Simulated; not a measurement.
# The substitutional impurity Sc_Mg in MgF2 (P4_2/mnm) at charge −1

How does the lattice of MgF2 (P4_2/mnm) respond to Sc_Mg at charge −1, and which states lie at the filling edge? The model is a cell of 72 host atoms with 1 Mg taken out and 1 Sc put in.

Method: plane-wave PAW DFT, PBEsol; relaxation and single points of a defect supercell at fixed charge in a uniform background.

**1. The structure**

The cell holds 72 atoms: 23 Mg, 48 F and 1 Sc. Cell: a = 9.279 Å, b = 9.279 Å, c = 9.191 Å, α = 90.0°, β = 90.0°, γ = 90.0°. It derives from MgF2 (space group P4_2/mnm). Nearest the centre at fractional (0.500, 0.500, 0.667): Sc68 at 0.00 Å, F15 at 1.99 Å, F71 at 1.99 Å, F28 at 2.00 Å, F54 at 2.00 Å, F34 at 2.00 Å, F48 at 2.00 Å, Mg62 at 3.06 Å. The cell carries charge −1.

Known beforehand: the electronic dielectric constant, (2.03, 2.03, 2.06), and the static one, (5.73, 5.73, 4.84), from a response run on this crystal (DFPT, PBEsol) at that run's own cell.

The cell's shortest repeat is 9.2 Å.

The total moment is held at 2 μB.

**2. Relaxation, PBEsol**

Random displacements of about 0.05 Å break the site symmetry at the start, so that the relaxation can reach a distorted minimum if there is one. Forces are taken at one point at (¼, ¼, ¼). The cell holds 1 electron more than the neutral one, with a uniform background that keeps it neutral on the whole. The moment is locked at 2 μB to get this spin state; other moments, where tried, are runs of their own.

Input file qm1_M2.relax/input.yaml:

```yaml
crystal:
  lattice:
    - [9.27873723, 0.0, 0.0]
    - [0.0, 9.27873723, 0.0]
    - [0.0, 0.0, 9.19092355]
  atoms:
    - { symbol: Mg, position: [0.25, 0.25, 0.16666667] }
    - { symbol: Mg, position: [0.0, 0.0, 0.0] }
    - { symbol: F, position: [0.34826869, 0.34826869, 0.0] }
    - { symbol: F, position: [0.40173131, 0.09826869, 0.16666667] }
    - { symbol: F, position: [0.15173131, 0.15173131, 0.0] }
    - { symbol: F, position: [0.09826869, 0.40173131, 0.16666667] }
    - { symbol: Mg, position: [0.25, 0.25, 0.5] }
    - { symbol: Mg, position: [0.0, 0.0, 0.33333333] }
    - { symbol: F, position: [0.34826869, 0.34826869, 0.33333333] }
    - { symbol: F, position: [0.40173131, 0.09826869, 0.5] }
    - { symbol: F, position: [0.15173131, 0.15173131, 0.33333333] }
    - { symbol: F, position: [0.09826869, 0.40173131, 0.5] }
    - { symbol: Mg, position: [0.25, 0.25, 0.83333333] }
    - { symbol: Mg, position: [0.0, 0.0, 0.66666667] }
    - { symbol: F, position: [0.34826869, 0.34826869, 0.66666667] }
    - { symbol: F, position: [0.40173131, 0.09826869, 0.83333333] }
    - { symbol: F, position: [0.15173131, 0.15173131, 0.66666667] }
    - { symbol: F, position: [0.09826869, 0.40173131, 0.83333333] }
    - { symbol: Mg, position: [0.25, 0.75, 0.16666667] }
    - { symbol: Mg, position: [0.0, 0.5, 0.0] }
    - { symbol: F, position: [0.34826869, 0.84826869, 0.0] }
    - { symbol: F, position: [0.40173131, 0.59826869, 0.16666667] }
    - { symbol: F, position: [0.15173131, 0.65173131, 0.0] }
    - { symbol: F, position: [0.09826869, 0.90173131, 0.16666667] }
    - { symbol: Mg, position: [0.25, 0.75, 0.5] }
    - { symbol: Mg, position: [0.0, 0.5, 0.33333333] }
    - { symbol: F, position: [0.34826869, 0.84826869, 0.33333333] }
    - { symbol: F, position: [0.40173131, 0.59826869, 0.5] }
    - { symbol: F, position: [0.15173131, 0.65173131, 0.33333333] }
    - { symbol: F, position: [0.09826869, 0.90173131, 0.5] }
    - { symbol: Mg, position: [0.25, 0.75, 0.83333333] }
    - { symbol: Mg, position: [0.0, 0.5, 0.66666667] }
    - { symbol: F, position: [0.34826869, 0.84826869, 0.66666667] }
    - { symbol: F, position: [0.40173131, 0.59826869, 0.83333333] }
    - { symbol: F, position: [0.15173131, 0.65173131, 0.66666667] }
    - { symbol: F, position: [0.09826869, 0.90173131, 0.83333333] }
    - { symbol: Mg, position: [0.75, 0.25, 0.16666667] }
    - { symbol: Mg, position: [0.5, 0.0, 0.0] }
    - { symbol: F, position: [0.84826869, 0.34826869, 0.0] }
    - { symbol: F, position: [0.90173131, 0.09826869, 0.16666667] }
    - { symbol: F, position: [0.65173131, 0.15173131, 0.0] }
    - { symbol: F, position: [0.59826869, 0.40173131, 0.16666667] }
    - { symbol: Mg, position: [0.75, 0.25, 0.5] }
    - { symbol: Mg, position: [0.5, 0.0, 0.33333333] }
    - { symbol: F, position: [0.84826869, 0.34826869, 0.33333333] }
    - { symbol: F, position: [0.90173131, 0.09826869, 0.5] }
    - { symbol: F, position: [0.65173131, 0.15173131, 0.33333333] }
    - { symbol: F, position: [0.59826869, 0.40173131, 0.5] }
    - { symbol: Mg, position: [0.75, 0.25, 0.83333333] }
    - { symbol: Mg, position: [0.5, 0.0, 0.66666667] }
    - { symbol: F, position: [0.84826869, 0.34826869, 0.66666667] }
    - { symbol: F, position: [0.90173131, 0.09826869, 0.83333333] }
    - { symbol: F, position: [0.65173131, 0.15173131, 0.66666667] }
    - { symbol: F, position: [0.59826869, 0.40173131, 0.83333333] }
    - { symbol: Mg, position: [0.75, 0.75, 0.16666667] }
    - { symbol: Mg, position: [0.5, 0.5, 0.0] }
    - { symbol: F, position: [0.84826869, 0.84826869, 0.0] }
    - { symbol: F, position: [0.90173131, 0.59826869, 0.16666667] }
    - { symbol: F, position: [0.65173131, 0.65173131, 0.0] }
    - { symbol: F, position: [0.59826869, 0.90173131, 0.16666667] }
    - { symbol: Mg, position: [0.75, 0.75, 0.5] }
    - { symbol: Mg, position: [0.5, 0.5, 0.33333333] }
    - { symbol: F, position: [0.84826869, 0.84826869, 0.33333333] }
    - { symbol: F, position: [0.90173131, 0.59826869, 0.5] }
    - { symbol: F, position: [0.65173131, 0.65173131, 0.33333333] }
    - { symbol: F, position: [0.59826869, 0.90173131, 0.5] }
    - { symbol: Mg, position: [0.75, 0.75, 0.83333333] }
    - { symbol: Sc, position: [0.5, 0.5, 0.66666667], spin: 2.0 }
    - { symbol: F, position: [0.84826869, 0.84826869, 0.66666667] }
    - { symbol: F, position: [0.90173131, 0.59826869, 0.83333333] }
    - { symbol: F, position: [0.65173131, 0.65173131, 0.66666667] }
    - { symbol: F, position: [0.59826869, 0.90173131, 0.83333333] }
  host:
    repeats: [2, 2, 3]
    atoms:
      - { symbol: Mg, position: [0.5, 0.5, 0.5] }
      - { symbol: Mg, position: [0.0, 0.0, 0.0] }
      - { symbol: F, position: [0.69653738, 0.69653738, 0.0] }
      - { symbol: F, position: [0.80346262, 0.19653738, 0.5] }
      - { symbol: F, position: [0.30346262, 0.30346262, 0.0] }
      - { symbol: F, position: [0.19653738, 0.80346262, 0.5] }
total_charge: -1
basis:
  ecutwfc: 420
  xc_grid: 2
hamiltonian:
  xc: pbesol
  pseudopotentials: { kind: paw, paw: { folder: soft_1 }, xc_functional: pbe }
kpoints:
  mp_grid: { grid: [1, 1, 1], shift: [0.25, 0.25, 0.25] }
magnetization:
  spin_polarized: true
  initial_magnetization: 2
  spin_locking: { lock_magnetization: hard }
scf:
  occupations: { method: fixed }
  max_iter: 100
output:
  forces: true
  charged_corrections:
    epsilon: [2.03, 2.03, 2.06]
    static_epsilon: [5.73, 5.73, 4.84]
    defect_position: [0.5, 0.5, 0.666667]
relax:
  f_tol: 0.02
  max_steps: 80
  random_displacement: { amplitude: 0.05, seed: 2062 }
checkpoint:
  write: "../qm1_M2.relax.run"
  compress: false
  write_wavefunctions: true
  write_every: 100000
```

Started as:

```
$ dft run input.yaml --threads 4 --pin off --max-ram 15073MiB --backend cpu --events-out ev --progress --plain --runs-dir out
```

Numbers of over 12 decimals in the logs are rounded to 6 here.

The log of the run:

```text
[... repeated set-up lines and file paths are left out, and long positions are rounded to six places ...]
Engine: dft, aarch64-unknown-linux-gnu
Pseudopotentials: kind: paw
Pseudopotential: Mg, paw, valence charge 10, recommended cutoff 420 eV (normal), soft_1/Mg.paw
Pseudopotential: F, paw, valence charge 7, recommended cutoff 420 eV (normal), soft_1/F.paw
Pseudopotential: Sc, paw, valence charge 11, recommended cutoff 420 eV (normal), soft_1/Sc.paw
Functional definition: PBEsol
  exchange = pbesol_x
  correlation = pbesol_c
Crystal: 72 atoms, lattice volume = 791.292 Å³
Basis set: ecut = 420 eV, 15483 PW (Γ), exchange–correlation on 128×128×128 points (8 copies of the dense FFT grid, shifted against one another)
Bands: 362, of which v1, the nominal top of the filled ones, is band 289 counted from 1 (288 counted from 0)
Symmetry: 1 space group operations
k-points: 1
Non-local potential: Mg, projectors of the file, l = 0: 3, l = 1: 2, l = 2: 1
Non-local potential: F, projectors of the file, l = 0: 2, l = 1: 2, l = 2: 1
Non-local potential: Sc, projectors of the file, l = 0: 3, l = 1: 2, l = 2: 3, l = 3: 1
PAW form: soft (Blöchl's): semilocal exchange-correlation on the pseudo side does not see the compensation charge
PAW frozen core: Mg, regenerated for the run's functional, and the local potential with it (the file was generated under x = pbe(κ = 0.804, μ = 0.219515), c = pbe(β = 0.066725))
PAW frozen core: F, regenerated for the run's functional, and the local potential with it (the file was generated under x = pbe(κ = 0.804, μ = 0.219515), c = pbe(β = 0.066725))
PAW frozen core: Sc, regenerated for the run's functional, and the local potential with it (the file was generated under x = pbe(κ = 0.804, μ = 0.219515), c = pbe(β = 0.066725))
PAW one-centre angular grid: Mg, 110 points (default); XC on 64 Gauss nodes
PAW one-centre angular grid: F, 110 points (default); XC on 64 Gauss nodes
PAW one-centre angular grid: Sc, 590 points (default); XC on 64 Gauss nodes
Initial density: superposition of atomic densities (chi_scale 0.1, normalization cell, long waves kept (reshape's long-wave potential 0.15 eV rms))
Starting moments: Σ|m| = 2 μB on 1 of 72 sites
Initial wavefunctions: pseudopotential atomic-orbital guess
Functional: x = pbesol(κ = 0.804, μ = 0.123457), c = pbesol(β = 0.046)
SCF iter   1: F=—  HF=-84651.770646 eV  |F-HF|=—  |Δ(HF+E_count)|=         —  Δρ=6.61e-2 (↑6.61e-2 ↓6.55e-2)  dr2=1.22e2  dr2_m=3.28e-1  M=2.000 μB ∫|m|=2.245 μB  β_m=0.30  ethr=3.10e-3  ⟨swp⟩=5.0  Hψ=2289  notcnv=0  defer=137
preconditioner: auto → Resta (q_TF=auto, 2.589 Å⁻¹)  ε∞=3.1  [insulator: Δε(μ)=0.082 eV  Ē_g=17.855 eV  n_scr=250 (ndim 8)  ℏωp=25.9 eV  f_vac=0.002  ε∞_Penn≈3.1]
spin=Collinear: Resta preconditioning applied to the charge; magnetization (m = ρ↑ − ρ↓) channel mixes plain (no charge-response kernel on spin).
SCF iter   2: F=—  HF=-84624.915921 eV  |F-HF|=—  |Δ(HF+E_count)|=    2.69e1  Δρ=3.52e-2 (↑3.47e-2 ↓3.52e-2)  dr2=2.69e1  dr2_m=1.04e0  M=2.000 μB ∫|m|=2.076 μB  β_m=0.39  ethr=3.10e-3  ⟨swp⟩=3.5  Hψ=1322  notcnv=0  defer=141
SCF iter   3: F=—  HF=-84619.272790 eV  |F-HF|=—  |Δ(HF+E_count)|=    5.64e0  Δρ=1.74e-2 (↑1.69e-2 ↓1.74e-2)  dr2=7.99e0  dr2_m=2.71e-1  M=2.000 μB ∫|m|=2.059 μB  β_m=0.55  ethr=3.10e-3  ⟨swp⟩=2.0  Hψ=1313  notcnv=0  defer=137
SCF iter   4: F=—  HF=-84617.691025 eV  |F-HF|=—  |Δ(HF+E_count)|=    1.58e0  Δρ=1.54e-2 (↑1.54e-2 ↓4.11e-3)  dr2=4.00e0  dr2_m=4.27e-1  M=2.000 μB ∫|m|=2.045 μB  β_m=0.55  ethr=1.38e-3  ⟨swp⟩=3.0  Hψ=1226  notcnv=0  defer=141
SCF iter   5: F=—  HF=-84617.665566 eV  |F-HF|=—  |Δ(HF+E_count)|=   2.55e-2  Δρ=6.49e-3 (↑6.49e-3 ↓2.29e-3)  dr2=6.98e-1  dr2_m=6.67e-2  M=2.000 μB ∫|m|=2.055 μB  β_m=0.51  ethr=6.93e-4  ⟨swp⟩=4.0  Hψ=1551  notcnv=0  defer=139
SCF iter   6: F=—  HF=-84617.594775 eV  |F-HF|=—  |Δ(HF+E_count)|=   7.08e-2  Δρ=4.86e-3 (↑4.86e-3 ↓1.21e-3)  dr2=3.80e-1  dr2_m=4.46e-2  M=2.000 μB ∫|m|=2.056 μB  β_m=0.70  ethr=1.21e-4  ⟨swp⟩=2.0  Hψ=1054  notcnv=0  defer=142
SCF iter   7: F=—  HF=-84617.558421 eV  |F-HF|=—  |Δ(HF+E_count)|=   3.64e-2  Δρ=2.94e-3 (↑2.94e-3 ↓4.88e-4)  dr2=1.63e-1  dr2_m=1.58e-2  M=2.000 μB ∫|m|=2.055 μB  β_m=0.78  ethr=6.57e-5  ⟨swp⟩=3.0  Hψ=957  notcnv=0  defer=142
SCF iter   8: F=—  HF=-84617.531099 eV  |F-HF|=—  |Δ(HF+E_count)|=   2.73e-2  Δρ=1.23e-3 (↑1.23e-3 ↓1.63e-4)  dr2=3.49e-2  dr2_m=2.54e-3  M=2.000 μB ∫|m|=2.053 μB  β_m=0.88  ethr=2.82e-5  ⟨swp⟩=3.0  Hψ=1132  notcnv=0  defer=142
SCF iter   9: F=—  HF=-84617.527027 eV  |F-HF|=—  |Δ(HF+E_count)|=   4.07e-3  Δρ=1.02e-3 (↑1.02e-3 ↓1.72e-4)  dr2=1.25e-2  dr2_m=1.93e-3  M=2.000 μB ∫|m|=2.050 μB  β_m=0.94  ethr=6.04e-6  ⟨swp⟩=2.5  Hψ=1221  notcnv=0  defer=142
SCF iter  10: F=—  HF=-84617.526458 eV  |F-HF|=—  |Δ(HF+E_count)|=   5.68e-4  Δρ=2.71e-4 (↑2.71e-4 ↓1.83e-4)  dr2=8.47e-4  dr2_m=8.12e-5  M=2.000 μB ∫|m|=2.051 μB  β_m=0.86  ethr=2.17e-6  ⟨swp⟩=2.5  Hψ=1216  notcnv=0  defer=142
SCF iter  11: F=—  HF=-84617.528276 eV  |F-HF|=—  |Δ(HF+E_count)|=   1.82e-3  Δρ=2.05e-4 (↑2.05e-4 ↓8.67e-5)  dr2=6.30e-4  dr2_m=6.26e-5  M=2.000 μB ∫|m|=2.051 μB  β_m=0.78  ethr=1.47e-7  ⟨swp⟩=2.0  Hψ=1119  notcnv=0  defer=141
SCF iter  12: F=—  HF=-84617.528216 eV  |F-HF|=—  |Δ(HF+E_count)|=   6.03e-5  Δρ=9.41e-5 (↑9.41e-5 ↓1.65e-5)  dr2=1.40e-4  dr2_m=1.66e-5  M=2.000 μB ∫|m|=2.051 μB  β_m=0.89  ethr=1.09e-7  ⟨swp⟩=2.5  Hψ=968  notcnv=0  defer=141
SCF iter  13: F=—  HF=-84617.528210 eV  |F-HF|=—  |Δ(HF+E_count)|=   5.71e-6  Δρ=4.81e-5 (↑4.81e-5 ↓2.23e-5)  dr2=3.39e-5  dr2_m=3.51e-6  M=2.000 μB ∫|m|=2.051 μB  β_m=0.81  ethr=2.42e-8  ⟨swp⟩=2.0  Hψ=1089  notcnv=0  defer=141
SCF iter  14: F=—  HF=-84617.528206 eV  |F-HF|=—  |Δ(HF+E_count)|=   3.96e-6  Δρ=1.87e-5 (↑1.87e-5 ↓5.68e-6)  dr2=4.58e-6  dr2_m=6.14e-7  M=2.000 μB ∫|m|=2.051 μB  β_m=0.84  ethr=1.73e-9  ⟨swp⟩=3.5  Hψ=1844  notcnv=0
SCF iter  15: F=-84617.528206 eV  HF=-84617.528206 eV  |F-HF|=7.86e-8  |Δ(HF+E_count)|=   3.81e-7  Δρ=4.19e-6 (↑4.19e-6 ↓2.39e-6)  dr2=1.75e-7  dr2_m=2.38e-8  M=2.000 μB ∫|m|=2.051 μB  ethr=7.92e-10  ⟨swp⟩=3.0  Hψ=1628  notcnv=0
SCF 1 converged in 15 iterations: F = -84617.528206 eV  dr2 = 1.75e-7
  greatest PAW one-centre occupation: 1.000 electrons in one spin orbital (limit 2), on the Mg atom at site 7 (counted from 0), in its partial waves of l = 0
relax step   1: F+E_penalty+E_count = -84617.52820580 eV  Δ(F+E_penalty+E_count) = +0.000e0 eV  max|allowed force component| = 1.921e0 eV/Å  Δτ_max = 0.0000 Å  (15 SCF iters, dr2 threshold 1.00e-5 eV, accepted)
[... the SCF cycles and remarks between the steps are left out from here to the last step ...]
relax step   2: F+E_penalty+E_count = -84618.38616296 eV  Δ(F+E_penalty+E_count) = -8.580e-1 eV  max|allowed force component| = 9.545e-1 eV/Å  Δτ_max = 0.0794 Å  (6 SCF iters, dr2 threshold 1.00e-4 eV, accepted)
relax step   3: F+E_penalty+E_count = -84618.91807664 eV  Δ(F+E_penalty+E_count) = -5.319e-1 eV  max|allowed force component| = 8.733e-2 eV/Å  Δτ_max = 0.1103 Å  (6 SCF iters, dr2 threshold 5.69e-5 eV, accepted)
relax step   4: F+E_penalty+E_count = -84618.92182546 eV  Δ(F+E_penalty+E_count) = -3.749e-3 eV  max|allowed force component| = 7.325e-3 eV/Å  Δτ_max = 0.0135 Å  (7 SCF iters, dr2 threshold 4.77e-7 eV, accepted)
iter 1 solved again at ethr=4.28e-12 eV; its pass at ethr=3.10e-3 eV (dr2=2.47e-8 eV) is discarded
SCF iter   1: F=—  HF=-84618.921825 eV  |F-HF|=—  |Δ(HF+E_count)|=         —  Δρ=1.38e-6 (↑1.38e-6 ↓1.16e-6)  dr2=2.56e-8  dr2_m=1.00e-9  M=2.000 μB ∫|m|=2.050 μB  β_m=0.30  ethr=4.28e-12  ⟨swp⟩=1.0  Hψ=1766  notcnv=0  defer=134
SCF iter   2: F=-84618.921825 eV  HF=-84618.921825 eV  |F-HF|=1.98e-9  |Δ(HF+E_count)|=   5.14e-9  Δρ=7.58e-7 (↑7.58e-7 ↓4.63e-7)  dr2=5.91e-9  dr2_m=6.95e-10  M=2.000 μB ∫|m|=2.050 μB  ethr=4.28e-12  ⟨swp⟩=2.5  Hψ=1265  notcnv=0
SCF 5 converged in 2 iterations: F = -84618.921825 eV  dr2 = 5.91e-9
relax step   5: F+E_penalty+E_count = -84618.92182548 eV  Δ(F+E_penalty+E_count) = -1.115e-8 eV  max|allowed force component| = 7.327e-3 eV/Å  Δτ_max = 0.0000 Å  (2 SCF iters, accepted)
NSCF: frozen V_eff on 1 k-points
the band table was solved once a step of the walk had ended and its energy, with any forces and stress, was formed, with the checks that follow a solve (3003 applications of the Hamiltonian). They found nothing against the state; [...]
SCF converged after 2 iterations
Magnetization: 2.0000 μB (290.0000 up, 288.0000 down)
Absolute magnetization: 2.0462 μB (∫|ρ↑−ρ↓|, with the PAW one-centre terms)
Spin contamination: 0.0013 ħ² per cell (⟨S²⟩ above its minimum at these occupations)
Per-site moments (μB) at R_I (Å): [(0.00383611, 0.820195), (0.00375434, 0.816538), (0.00240946, 0.822493), [... 69 left out ...]
Free energy (F): -84618.921825 eV
Harris-Foulkes:  -84618.921825 eV  (|F-HF|=1.98e-9)
Internal energy: -84618.921825 eV  (E = F + TS)
E sigma→0 (E₀):  -84618.921825 eV
Fermi energy:    9.902525 (↑ 9.969882, ↓ 2.228334) eV
--- Per-component energies (eV) ---
  E_band       = -9661.320361
  E_kinetic    = 11407.230615
  E_local      = -65463.989460  (includes V_loc(G=0)·N_el)
  E_nonlocal   = 8841.730812
  E_hartree    = 22922.691821
  E_xc         = -4377.419573
  E_vxc        = -5649.692030  (∫ρ·V_xc dr)
  E_paw        = -17152.780100  (= ΣΔE_a)
  E_vpaw       = -4642.010168  (= ΣTr[D̂ρ^β])
  E_aug_tail   = 0.029850  (compensation charges beyond the density's cutoff)
  E_ewald      = -40799.935898
  E_core_change = 3.520106  (= ΣΔE_core)
  E_smearing   = -0.000000  (= −TS)
  E_closure    = 0.000000  (closes the sum)
  E_deformation_potential = -13.045186  (in the stress; not in F)
  Σ components = -84618.921825   (vs F -84618.921825, Δ=0.00e0)
--- Forces (eV/Å), atoms counted from 1 ---
  atom   1  Mg     0.00525650     0.00344793     0.00079567
  atom   2  Mg    -0.00424852     0.00212119     0.00174579
  [... 12 atoms left out ...]
  atom  15  F     -0.00543415    -0.00394873     0.00237460
  [... 12 atoms left out ...]
  atom  28  F     -0.00016011     0.00220959    -0.00020374
  [... 5 atoms left out ...]
  atom  34  F     -0.00330460     0.00242289     0.00020434
  atom  35  F     -0.00176975    -0.00010478    -0.00138678
  [... 12 atoms left out ...]
  atom  48  F      0.00127779    -0.00135973    -0.00042269
  [... 5 atoms left out ...]
  atom  54  F     -0.00097946     0.00032998     0.00178467
  [... 1 atom left out ...]
  atom  56  Mg     0.00239832     0.00010675    -0.00306089
  [... 5 atoms left out ...]
  atom  62  Mg     0.00574636    -0.00240933     0.00438421
  [... 5 atoms left out ...]
  atom  68  Sc     0.00192446     0.00064501     0.00010822
  [... 2 atoms left out ...]
  atom  71  F      0.00640074     0.00500977    -0.00173699
  [... 1 atom left out ...]
  max |Σ_I F_I| component: 1.25e-5 eV/Å
--- Charged-cell corrections in eV (Makov–Payne, q = -1.000 e, ε = [5.730, 5.730, 4.840]) ---
  F (periodic)     = -84618.921825  (uncorrected; the corrections below are reported, never added to it)
  E_corr1          = +0.406973  (monopole, q²α_M/2ε̄L, of the cell on which ε is isotropic)
  F Makov-Payne    = -84618.514853  (F + E_corr1; no measured alignment; for a localised charge, not one spread in a band: unchecked)
  no potential alignment in this run, which stands beside a crystal: run the host's input off dft write-host-input, and read the two finished runs by dft place-levels (neither reads a slab, a wire or a sheet, whose cell leaves a vacuum)
--- Band table (eV) ---
  k-point 0 ↑: bands = ["-68.1603", "-68.1588", "-68.1579", "-68.1572", [... 354 left out ...] "17.7895", "17.8195", "17.8475", "17.9217"]
  k-point 0 ↓: bands = ["-68.1564", "-68.1549", "-68.1539", "-68.1532", [... 354 left out ...] "17.8528", "17.8825", "17.9256", "17.9902"]
--- Relaxed structure (5 steps of the walk, 5 accepted, 0 SCFs on fresh bases) ---
  F+E_penalty+E_count = -84618.92182548 eV   max|allowed force component| = 7.327e-3 eV/Å
  atoms:
    - { symbol: Mg, position: [0.250042, 0.249615, 0.166244] }
    - { symbol: Mg, position: [0.000131, -0.000431, 0.000150] }
    [... 12 atoms left out ...]
    - { symbol: F, position: [0.342763, 0.342388, 0.666195] }
    [... 12 atoms left out ...]
    - { symbol: F, position: [0.398373, 0.601222, 0.482317] }
    [... 5 atoms left out ...]
    - { symbol: F, position: [0.398564, 0.601285, 0.850337] }
    - { symbol: F, position: [0.152202, 0.651052, 0.666367] }
    [... 12 atoms left out ...]
    - { symbol: F, position: [0.601572, 0.397946, 0.482263] }
    [... 5 atoms left out ...]
    - { symbol: F, position: [0.601693, 0.397922, 0.850261] }
    [... 1 atom left out ...]
    - { symbol: Mg, position: [0.500104, 0.499543, 0.005228] }
    [... 5 atoms left out ...]
    - { symbol: Mg, position: [0.499952, 0.499671, 0.327361] }
    [... 5 atoms left out ...]
    - { symbol: Sc, position: [0.500045, 0.499597, 0.666295] }
    [... 2 atoms left out ...]
    - { symbol: F, position: [0.657303, 0.656838, 0.666407] }
    [... 1 atom left out ...]
```

The job ended after 2.5 min (4 threads of Arm Neoverse V1, shared host; peak memory 3.2 GiB; 9.8 min of CPU time).

Relaxation path:

```tsv
step	energy less that of the first step (eV)	largest force component (eV/Å)
1	0.0000	1.9214
2	-0.8580	0.9545
3	-1.3899	0.0873
4	-1.3936	0.0073
5	-1.3936	0.0073
```

The atoms that moved most (Å, from the sites as typed, ahead of the random displacement, the mean shift of all atoms taken out):

```tsv
atom	dx	dy	dz	length
F48	0.030	-0.032	-0.160	0.166
F34	-0.030	0.032	0.160	0.165
F28	-0.032	0.031	-0.159	0.165
F54	0.031	-0.032	0.159	0.165
F15	-0.052	-0.051	-0.001	0.073
F71	0.051	0.051	0.001	0.072
Mg62	-0.001	0.001	-0.052	0.052
Mg56	0.000	-0.001	0.051	0.051
```

The largest force component ends at 0.0073 eV/Å, within the tolerance of 0.02 eV/Å. The energy fell by 1.39 eV, counted from the randomly displaced start.

Neighbours of Sc68 at the end:

```tsv
atom	distance (Å)
F15	2.063
F71	2.063
F48	2.154
F34	2.154
F28	2.154
F54	2.154
Mg56	3.115
Mg62	3.115
```

(Continued in part 2 of 2.)

[Logs are printed without paths, hosts, clocks, repeated set-up lines and the standing remarks that a program may print on its own settings, such as how far it seeks lower states.]

[Hosts, paths, dates, database ids (printed as entryN), source tags and the programs' standing remarks are cut or masked in the printed files.]

[A defect's name tells the site on which it was built; relaxed atoms can leave that site.]

[For some hosts the program warned that the k-mesh of the response run may be too coarse for force constants and the static dielectric constant; such warnings are not shown here.]
